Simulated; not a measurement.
# CuSbS2 (Chalcostibite): converging the G0W0 gap

How do accuracy and time trade against each other in G0W0 on CuSbS2 (Chalcostibite)?

Method: G0W0 on LDA, plane waves, PAW; PAW set soft_1.

In doubt: one-shot GW on d or f shells is unsure, so the values of those runs are not to be relied on.

### 1. The structure

The structure is orthorhombic, space group Pnma (No. 62). Conventional cell: a = 6.016 Å, b = 3.797 Å, c = 14.499 Å, α = 90.00°, β = 90.00°, γ = 90.00°. Nearest to Cu lie 4 S at 2.27 to 2.32 Å. Sb has 5 S at 2.45 to 3.13 Å nearest. S has 2 Cu at 2.32 Å and 3 Sb at 2.45 to 3.13 Å nearest. Nearest to S lie 2 Cu at 2.27 to 2.32 Å and 2 Sb at 2.59 Å. Farther neighbours and most contacts between anions are not listed.

The cell and positions come from the Crystallography Open Database and are kept as given unless a step says otherwise. Spin-orbit coupling is left out unless a step names it.

### 2. 162 empty bands, screening to 36 eV

Now the one-shot GW correction: screening in the RPA, then the self-energy of the levels asked for. This step takes PAW set soft_1 files.

The input, input.yaml:

```yaml
crystal:
  lattice:
    - [6.016, 0.0, 0.0]
    - [0.0, 3.7968, 0.0]
    - [0.0, 0.0, 14.499]
  atoms:
    - { symbol: Cu, position: [0.7463, 0.75, 0.1721] }
    - { symbol: Cu, position: [0.7537, 0.25, 0.6721] }
    - { symbol: Cu, position: [0.2463, 0.75, 0.3279] }
    - { symbol: Cu, position: [0.2537, 0.25, 0.8279] }
    - { symbol: Sb, position: [0.2245, 0.25, 0.0636] }
    - { symbol: Sb, position: [0.2755, 0.75, 0.5636] }
    - { symbol: Sb, position: [0.7245, 0.25, 0.4364] }
    - { symbol: Sb, position: [0.7755, 0.75, 0.9364] }
    - { symbol: S, position: [0.624, 0.25, 0.096] }
    - { symbol: S, position: [0.876, 0.75, 0.596] }
    - { symbol: S, position: [0.124, 0.25, 0.404] }
    - { symbol: S, position: [0.376, 0.75, 0.904] }
    - { symbol: S, position: [0.131, 0.75, 0.1787] }
    - { symbol: S, position: [0.369, 0.25, 0.6787] }
    - { symbol: S, position: [0.631, 0.75, 0.3213] }
    - { symbol: S, position: [0.869, 0.25, 0.8213] }
kpoints:
  mp_grid: { grid: [2, 4, 2] }
hamiltonian:
  xc: lda
  pseudopotentials: { kind: paw, paw: { folder: soft_1 }, xc_functional: pbe }
scf:
  occupations: { method: fixed }
gw:
  n_empty_bands: 162
  ecut_chi: 36
  qp_bands: [v4, c4]
  qp_kpoints: band_edges
  screening: { model: contour_deformation }
```

On the command line:

```sh
> dft run input.yaml --threads 3 --pin off --max-ram 92160MiB --backend cuda --events-out ev --progress --plain --runs-dir out --devices 1 --max-vram 13GiB
```

Numbers of over 12 decimals in the logs are rounded to 6 here.

What it wrote:

```text
GPUs: using 1 of 1 available (devices: 1).
Engine: dft, x86_64-unknown-linux-gnu
Pseudopotentials: kind: paw
Pseudopotential: Cu, paw, valence charge 19, recommended cutoff 420 eV (normal), soft_1/Cu.paw
Pseudopotential: Sb, paw, valence charge 15, recommended cutoff 420 eV (normal), soft_1/Sb.paw
Pseudopotential: S, paw, valence charge 6, recommended cutoff 420 eV (normal), soft_1/S.paw
Functional definition: SPW92
  exchange = slater_x
  correlation = pw_c
device memory: the entry about to start is reckoned to put 5.0 GiB on a device that reports 47.2 GiB free (of which the cap on the GPU budget leaves the run 13.0 GiB)
GPU FFT provider: cuFFT
GPU libraries: cuBLAS 13.8.2, cuFFT 12.4.0, cuSOLVER 12.3.4
Crystal: 16 atoms, lattice volume = 331.180 Å³
Basis set: ecut = 420 eV, 6481 PW (Γ)
Bands: 111, of which v1, the nominal top of the filled ones, is band 92 counted from 1 (91 counted from 0)
Symmetry: 8 space group operations
Space group: Pnma (ITA 62), of the structure as read, at distance tolerance 6.9e-5 Å
k-points: 12 of 16
Non-local potential: Cu, projectors of the file, l = 0: 3, l = 1: 2, l = 2: 3, l = 3: 1
Non-local potential: Sb, projectors of the file, l = 0: 2, l = 1: 2, l = 2: 2, l = 3: 1
Non-local potential: S, projectors of the file, l = 0: 2, l = 1: 2, l = 2: 1
PAW form: soft (Blöchl's): semilocal exchange-correlation on the pseudo side does not see the compensation charge
PAW frozen core: Cu, regenerated for the run's functional, and the local potential with it (the file was generated under x = pbe(κ = 0.804, μ = 0.219515), c = pbe(β = 0.066725))
PAW frozen core: Sb, regenerated for the run's functional, and the local potential with it (the file was generated under x = pbe(κ = 0.804, μ = 0.219515), c = pbe(β = 0.066725))
PAW frozen core: S, regenerated for the run's functional, and the local potential with it (the file was generated under x = pbe(κ = 0.804, μ = 0.219515), c = pbe(β = 0.066725))
PAW one-centre angular grid: Cu, 590 points (default); XC on 64 Gauss nodes
PAW one-centre angular grid: Sb, 590 points (default); XC on 64 Gauss nodes
PAW one-centre angular grid: S, 110 points (default); XC on 64 Gauss nodes
Initial density: superposition of atomic densities (chi_scale 0.1, normalization cell, long waves kept (reshape's long-wave potential 0.02 eV rms))
Initial wavefunctions: pseudopotential atomic-orbital guess
GPU buffer pool allocated for 121500 grid points (all kernels)
GPU transforms: local potential and band sums: pruned to the plane-wave sphere, on 45×25×100
Functional: x = slater, c = lda
SCF iter   1: F=—  HF=-58528.195436 eV  |F-HF|=—  |Δ(HF+E_count)|=         —  Δρ=3.14e-2  dr2=4.95e0  ethr=3.10e-3  ⟨swp⟩=5.1  Hψ=4514  notcnv=0  defer=193
preconditioner: auto → Resta (q_TF=auto, 2.474 Å⁻¹)  ε∞=7.6  [insulator: Δε(μ)=1.128 eV  Ē_g=8.421 eV  n_scr=92 (ndim 8)  ℏωp=21.6 eV  f_vac=0.012  ε∞_Penn≈7.6]
SCF iter   2: F=—  HF=-58527.323341 eV  |F-HF|=—  |Δ(HF+E_count)|=   8.72e-1  Δρ=1.71e-2  dr2=1.25e0  ethr=2.69e-3  ⟨swp⟩=2.0  Hψ=1569  notcnv=0  defer=195
SCF iter   3: F=—  HF=-58527.279035 eV  |F-HF|=—  |Δ(HF+E_count)|=   4.43e-2  Δρ=2.54e-2  dr2=1.37e0  ethr=6.80e-4  ⟨swp⟩=3.2  Hψ=1951  notcnv=0  defer=199
SCF iter   4: F=—  HF=-58527.162476 eV  |F-HF|=—  |Δ(HF+E_count)|=   1.17e-1  Δρ=1.38e-2  dr2=3.98e-1  ethr=6.80e-4  ⟨swp⟩=2.0  Hψ=2636  notcnv=0  defer=194
SCF iter   5: F=—  HF=-58527.088588 eV  |F-HF|=—  |Δ(HF+E_count)|=   7.39e-2  Δρ=6.35e-3  dr2=8.88e-2  ethr=2.16e-4  ⟨swp⟩=2.0  Hψ=1482  notcnv=0  defer=199
SCF iter   6: F=—  HF=-58527.076091 eV  |F-HF|=—  |Δ(HF+E_count)|=   1.25e-2  Δρ=2.20e-3  dr2=1.20e-2  ethr=4.82e-5  ⟨swp⟩=2.0  Hψ=1482  notcnv=0  defer=199
SCF iter   7: F=—  HF=-58527.074589 eV  |F-HF|=—  |Δ(HF+E_count)|=   1.50e-3  Δρ=1.79e-4  dr2=1.37e-4  ethr=6.54e-6  ⟨swp⟩=2.0  Hψ=1566  notcnv=0  defer=200
SCF iter   8: F=—  HF=-58527.074595 eV  |F-HF|=—  |Δ(HF+E_count)|=   5.74e-6  Δρ=1.27e-4  dr2=4.79e-5  ethr=7.43e-8  ⟨swp⟩=2.7  Hψ=1914  notcnv=0  defer=165
SCF iter   9: F=—  HF=-58527.074590 eV  |F-HF|=—  |Δ(HF+E_count)|=   4.91e-6  Δρ=1.92e-5  dr2=1.92e-6  ethr=2.60e-8  ⟨swp⟩=2.0  Hψ=1770  notcnv=0  defer=162
SCF iter  10: F=—  HF=-58527.074590 eV  |F-HF|=—  |Δ(HF+E_count)|=   2.22e-8  Δρ=7.65e-6  dr2=2.05e-7  ethr=1.04e-9  ⟨swp⟩=2.0  Hψ=1811  notcnv=0  defer=162
SCF iter  11: F=-58527.074590 eV  HF=-58527.074590 eV  |F-HF|=2.33e-9  |Δ(HF+E_count)|=   1.53e-8  Δρ=1.82e-6  dr2=1.33e-8  ethr=5.43e-11  ⟨swp⟩=13.3  Hψ=6144  notcnv=0
SCF 1 converged in 11 iterations: F = -58527.074590 eV  dr2 = 1.33e-8
  greatest PAW one-centre occupation: 1.000 electrons in one spin orbital (limit 2), on the Cu atom at site 3 (counted from 0), in its partial waves of l = 0
device memory: the entry about to start is reckoned to put 5.9 GiB (of the 6.1 GiB reckoned in all, the device holds 0.2 GiB already) on a device that reports 41.4 GiB free (of which the cap on the GPU budget leaves the run 12.8 GiB)
NSCF: frozen V_eff on 12 k-points
the band table was solved once the SCF had ended and its energy, with any forces and stress, was formed, with the checks that follow a solve (5374 applications of the Hamiltonian). They found nothing against the state; the energy, forces and stress were not computed again (output.eigenvalues in the input reference)
device memory: the entry about to start is reckoned to put 4.8 GiB on a device that reports 41.5 GiB free (of which the cap on the GPU budget leaves the run 13.0 GiB)
NSCF: frozen V_eff on 12 k-points
G₀W₀ screening: q 1/12
[... further progress lines ...]
SCF converged after 11 iterations
Free energy (F): -58527.074590 eV
Harris-Foulkes:  -58527.074590 eV  (|F-HF|=2.33e-9)
Internal energy: -58527.074590 eV  (E = F + TS)
E sigma→0 (E₀):  -58527.074590 eV
Fermi energy:    8.604307 eV
--- Per-component energies (eV) ---
  E_band       = -2672.114419
  E_kinetic    = 2543.254384
  E_local      = -32196.889629  (includes V_loc(G=0)·N_el)
  E_nonlocal   = 5448.614724
  E_hartree    = 13703.092700
  E_xc         = -1373.341746
  E_vxc        = -1382.721321  (∫ρ·V_xc dr)
  E_paw        = -29177.998386  (= ΣΔE_a)
  E_vpaw       = -4490.570911  (= ΣTr[D̂ρ^β])
  E_aug_tail   = 0.003852  (compensation charges beyond the density's cutoff)
  E_ewald      = -17479.069958
  E_core_change = 5.259468  (= ΣΔE_core)
  E_smearing   = -0.000000  (= −TS)
  E_closure    = -0.000000  (closes the sum)
  Σ components = -58527.074590   (vs F -58527.074590, Δ=0.00e0)
--- Band table (eV; the first three rows and the last of 12) ---
  k-point 0: bands = [... 88 lower, 8.4284, 8.4798, 8.4997, 8.6043, 9.5728, 9.8448, 9.9249, 10.2197, ... 15 higher]
  k-point 1: bands = [... 88 lower, 8.5252, 8.5252, 8.5672, 8.5672, 9.7027, 9.7027, 10.0594, 10.0594, ... 15 higher]
  k-point 2: bands = [... 88 lower, 7.9220, 8.0256, 8.0653, 8.3735, 9.9383, 10.1796, 10.6348, 10.8946, ... 15 higher]
  k-point 11: bands = [... 88 lower, 7.8144, 7.8144, 7.8144, 7.8144, 9.4138, 9.4138, 9.4138, 9.4138, ... 15 higher]
--- G₀W₀: contour deformation, 7 samples at zero and on the imaginary axis and 1 off it, 16 q-points, 162 empty bands' worth ---
  eigenvalues of the whole cell's RPA ε∞ on this k-mesh (on a slab, of 1 + 4πα/V) = 11.5513, 14.6044, 18.4899; static W/v taken at q = 0 is 0.069888
  bands read: the sum over 254 bands ends inside a degenerate multiplet in 2 slots, whose members it reads at an even weight; the widest, k=10: bands 253 to 256 (counted from 1) at 2/4 each
  gw.qp_kpoints: band_edges: 12 of 12 stored k-points solved, in 1 pass; an edge of the gap read off the rows below is read off those points alone
    ik  band        ε_KS         Σx   Σc(E_QP)       V_xc       Z   E_QP_lin       E_QP  E_QP is
     0    89      8.4284   -32.0143     4.5784   -27.1827  0.6985     8.1731     8.1752  root
     0    90      8.4798   -27.9109     3.7167   -24.1369  0.7124     8.4224     8.4225  root
     0    91      8.4997   -31.2885     4.6062   -26.4603  0.7014     8.2761     8.2777  root
     0    92      8.6043   -31.3936     4.2957   -26.9024  0.7060     8.4077     8.4088  root
     0    93      9.5728   -10.5450    -2.9688   -14.3761  0.7651    10.4615    10.4350  root
     0    94      9.8448   -11.1353    -2.8526   -14.8632  0.7611    10.7474    10.7200  root
     0    95      9.9249   -10.2360    -3.2617   -14.4174  0.7557    10.8834    10.8446  root
     0    96     10.2197   -10.0709    -3.3453   -14.3171  0.7470    11.1473    11.1206  root
     1    89      8.5252   -31.8482     4.6498   -26.9511  0.7010     8.2759     8.2779  root
     1    90      8.5252   -31.8482     4.6498   -26.9511  0.7010     8.2759     8.2779  root
     1    91      8.5672   -28.9276     3.7940   -25.0410  0.7117     8.4744     8.4746  root
     1    92      8.5672   -28.9276     3.7940   -25.0410  0.7117     8.4744     8.4746  root
     1    93      9.7027   -10.4835    -3.0659   -14.4433  0.7625    10.6282    10.5967  root
     1    94      9.7027   -10.4835    -3.0659   -14.4433  0.7625    10.6282    10.5967  root
     1    95     10.0594   -10.3413    -3.1728   -14.4019  0.7549    10.9766    10.9471  root
     1    96     10.0594   -10.3413    -3.1728   -14.4019  0.7549    10.9766    10.9471  root
     2    89      7.9220   -29.4636     4.2889   -25.0137  0.6956     7.7600     7.7610  root
     2    90      8.0256   -31.1885     4.7744   -26.1265  0.6890     7.7348     7.7381  root
     2    91      8.0653   -30.7739     4.4527   -26.0968  0.6952     7.8392     7.8409  root
     2    92      8.3735   -31.1625     4.2786   -26.7037  0.7032     8.1924     8.1934  root
     2    93      9.9383   -11.2490    -2.9621   -15.0469  0.7596    10.7982    10.7740  root
     2    94     10.1796   -11.7192    -2.8657   -15.4097  0.7574    11.0280    11.0044  root
     2    95     10.6348   -11.4711    -3.1118   -15.4921  0.7400    11.5817    11.5441  root
     2    96     10.8946   -11.7021    -3.2923   -15.9291  0.7415    11.8689    11.8292  root
[...]
11    89      7.8144   -33.2963     5.3104   -27.6472  0.6739     7.4721     7.4758  root
    11    90      7.8144   -33.2963     5.3104   -27.6472  0.6739     7.4721     7.4758  root
    11    91      7.8144   -33.2963     5.3104   -27.6472  0.6739     7.4721     7.4758  root
    11    92      7.8144   -33.2963     5.3104   -27.6472  0.6739     7.4721     7.4758  root
    11    93      9.4138   -11.8341    -2.7623   -15.3673  0.7608    10.2019    10.1847  root
    11    94      9.4138   -11.8341    -2.7623   -15.3673  0.7608    10.2019    10.1847  root
    11    95      9.4138   -11.8341    -2.7623   -15.3673  0.7608    10.2019    10.1847  root
    11    96      9.4138   -11.8341    -2.7623   -15.3673  0.7608    10.2019    10.1847  root
```

The job ended after 23 s (1 × NVIDIA H100 80GB HBM3 (shared by 6 runs) with 3 threads of AMD EPYC 7R13 (Zen 3), shared host; peak memory 1.6 GiB).

Reading the cycles: dr2 is the Hartree energy of the density residual (eV), the measure of convergence; HF is the Harris–Foulkes estimate of the energy, which meets the free energy F at convergence.

Numbers from this step:

```
bands summed                                 : 254
RPA ε∞ on this mesh (eigenvalues)            : 11.55, 14.60, 18.49
plane waves in the screening matrix          : 157
q-points in the mesh                         : 16
G0W0 gap on the mesh                         : 1.710 eV
k of the valence top                         : 0, 0, -0.5
k of the conduction bottom                   : -0.5, -0.5, -0.5
starting gap on the mesh                     : 0.8095 eV
Z at the valence top                         : 0.7117
Z at the conduction bottom                   : 0.7608
least direct G0W0 gap on the computed points : 2.013 eV
```

The gap on the mesh goes from 0.81 eV to 1.71 eV, a correction of +0.90 eV, though a band edge has moved to another state.

### 3. 459 empty bands, screening to 72 eV

Bands and screening cutoff are moved together, since each hides the error of the other.

input.yaml: that of step 2 with these lines changed.

```diff
@@ -30,4 +30,4 @@
 gw:
-  n_empty_bands: 162
-  ecut_chi: 36
+  n_empty_bands: 459
+  ecut_chi: 72
   qp_bands: [v4, c4]
```

What it wrote:

```text
GPUs: using 1 of 1 available (devices: 1).
[...]
GPU FFT provider: cuFFT
GPU libraries: cuBLAS 13.8.2, cuFFT 12.4.0, cuSOLVER 12.3.4
Crystal: 16 atoms, lattice volume = 331.180 Å³
Basis set: ecut = 420 eV, 6481 PW (Γ)
Bands: 111, of which v1, the nominal top of the filled ones, is band 92 counted from 1 (91 counted from 0)
Symmetry: 8 space group operations
[...]
k-points: 12 of 16
[...]
GPU buffer pool allocated for 121500 grid points (all kernels)
[...]
SCF iter   1: F=—  HF=-58528.195436 eV  |F-HF|=—  |Δ(HF+E_count)|=         —  Δρ=3.14e-2  dr2=4.95e0  ethr=3.10e-3  ⟨swp⟩=5.1  Hψ=4514  notcnv=0  defer=193
[...]
SCF iter  11: F=-58527.074590 eV  HF=-58527.074590 eV  |F-HF|=2.33e-9  |Δ(HF+E_count)|=   1.53e-8  Δρ=1.82e-6  dr2=1.33e-8  ethr=5.43e-11  ⟨swp⟩=13.3  Hψ=6144  notcnv=0
SCF 1 converged in 11 iterations: F = -58527.074590 eV  dr2 = 1.33e-8
[...]
NSCF: frozen V_eff on 12 k-points
[...]
G₀W₀ screening: q 1/12
[... further progress lines ...]
SCF converged after 11 iterations
Free energy (F): -58527.074590 eV
[...]
Internal energy: -58527.074590 eV  (E = F + TS)
E sigma→0 (E₀):  -58527.074590 eV
Fermi energy:    8.604307 eV
[...]
--- Band table (eV; the first three rows and the last of 12) ---
  k-point 0: bands = [... 88 lower, 8.4284, 8.4798, 8.4997, 8.6043, 9.5728, 9.8448, 9.9249, 10.2197, ... 15 higher]
  k-point 1: bands = [... 88 lower, 8.5252, 8.5252, 8.5672, 8.5672, 9.7027, 9.7027, 10.0594, 10.0594, ... 15 higher]
  k-point 2: bands = [... 88 lower, 7.9220, 8.0256, 8.0653, 8.3735, 9.9383, 10.1796, 10.6348, 10.8946, ... 15 higher]
  k-point 11: bands = [... 88 lower, 7.8144, 7.8144, 7.8144, 7.8144, 9.4138, 9.4138, 9.4138, 9.4138, ... 15 higher]
[...]
0    89      8.4284   -32.0143     4.7890   -27.1827  0.6887     8.3858     8.3858  root
     0    90      8.4798   -27.9109     3.7793   -24.1369  0.7032     8.4851     8.4851  root
     0    91      8.4997   -31.2885     4.7750   -26.4603  0.6922     8.4465     8.4466  root
     0    92      8.6043   -31.3936     4.4718   -26.9024  0.6960     8.5848     8.5849  root
     0    93      9.5728   -10.5450    -3.2985   -14.3761  0.7590    10.1125    10.1052  root
     0    94      9.8448   -11.1353    -3.1939   -14.8632  0.7546    10.3865    10.3787  root
     0    95      9.9249   -10.2360    -3.6152   -14.4174  0.7491    10.5038    10.4911  root
     0    96     10.2197   -10.0709    -3.6935   -14.3171  0.7403    10.7788    10.7724  root
[...]
11    93      9.4138   -11.8341    -3.0244   -15.3673  0.7550     9.9284     9.9226  root
    11    94      9.4138   -11.8341    -3.0244   -15.3673  0.7550     9.9284     9.9226  root
    11    95      9.4138   -11.8341    -3.0244   -15.3673  0.7550     9.9284     9.9226  root
    11    96      9.4138   -11.8341    -3.0244   -15.3673  0.7550     9.9284     9.9226  root
```

Elapsed: 43 s, on 1 × NVIDIA H100 80GB HBM3 (shared by 6 runs) with 3 threads; peak memory 2.5 GiB; 73 s of CPU time.

Numbers from this step:

- bands summed: 551
- RPA ε∞ on this mesh (eigenvalues): 11.39, 14.49, 18.09
- plane waves in the screening matrix: 453
- q-points in the mesh: 16
- G0W0 gap on the mesh: 1.338 eV
- k of the valence top: 0, 0, 0
- k of the conduction bottom: -0.5, -0.5, -0.5
- starting gap on the mesh: 0.8095 eV
- Z at the valence top: 0.6960
- Z at the conduction bottom: 0.7550
- least direct G0W0 gap on the computed points: 1.520 eV

Against the run with 2×4×2 mesh, 162 empty bands, screening to 36 eV, PAW set soft_1 files, the gap moves by −0.37 eV.

### 4. 988 empty bands, screening to 120 eV

input.yaml: that of step 3 with these lines changed.

```diff
@@ -30,4 +30,4 @@
 gw:
-  n_empty_bands: 459
-  ecut_chi: 72
+  n_empty_bands: 988
+  ecut_chi: 120.0
   qp_bands: [v4, c4]
```

What it wrote:

```text
GPUs: using 1 of 1 available (devices: 1).
[...]
GPU FFT provider: cuFFT
GPU libraries: cuBLAS 13.8.2, cuFFT 12.4.0, cuSOLVER 12.3.4
Crystal: 16 atoms, lattice volume = 331.180 Å³
Basis set: ecut = 420 eV, 6481 PW (Γ)
Bands: 111, of which v1, the nominal top of the filled ones, is band 92 counted from 1 (91 counted from 0)
Symmetry: 8 space group operations
[...]
k-points: 12 of 16
[...]
0    96     10.2197   -10.0709    -3.8970   -14.3171  0.7375    10.5688    10.5689  root
[...]
11    93      9.4138   -11.8341    -3.2020   -15.3673  0.7529     9.7472     9.7450  root
    11    94      9.4138   -11.8341    -3.2020   -15.3673  0.7529     9.7472     9.7450  root
    11    95      9.4138   -11.8341    -3.2020   -15.3673  0.7529     9.7472     9.7450  root
    11    96      9.4138   -11.8341    -3.2020   -15.3673  0.7529     9.7472     9.7450  root
[key lines of the parts left out:]
SCF converged after 11 iterations
Free energy (F): -58527.074590 eV
Fermi energy:    8.604307 eV
```

It took 93 s on 1 × NVIDIA H100 80GB HBM3 (shared by 6 runs) with 3 threads; peak memory 4.7 GiB; 2.6 min of CPU time.

This step gave:

- bands summed: 1080
- RPA ε∞ on this mesh (eigenvalues): 11.35, 14.47, 18.01
- plane waves in the screening matrix: 1021
- G0W0 gap on the mesh: 1.192 eV
- k of the valence top: 0, 0, 0
- k of the conduction bottom: -0.5, -0.5, -0.5
- starting gap on the mesh: 0.8095 eV
- least direct G0W0 gap on the computed points: 1.345 eV

Against the run with 2×4×2 mesh, 459 empty bands, screening to 72 eV, PAW set soft_1 files, the gap moves by −0.15 eV.

(Continued in part 2 of 2.)

[Paths, hosts, dates, memory and timing lines, banners, echoed tables and standing remarks are left out of the program output.]

[Logs are printed without paths, hosts, clocks, repeated set-up lines and the standing remarks that a program may print on its own settings, such as how far it seeks lower states.]

[Runs of the session that timed out or met a known fault of the program may be left out.]

[Cells called generated may have been cut or substituted from an entry of the Crystallography Open Database or the Materials Project.]

[Hosts, paths, dates, database ids (printed as entryN), source tags and the programs' standing remarks are cut or masked in the printed files.]
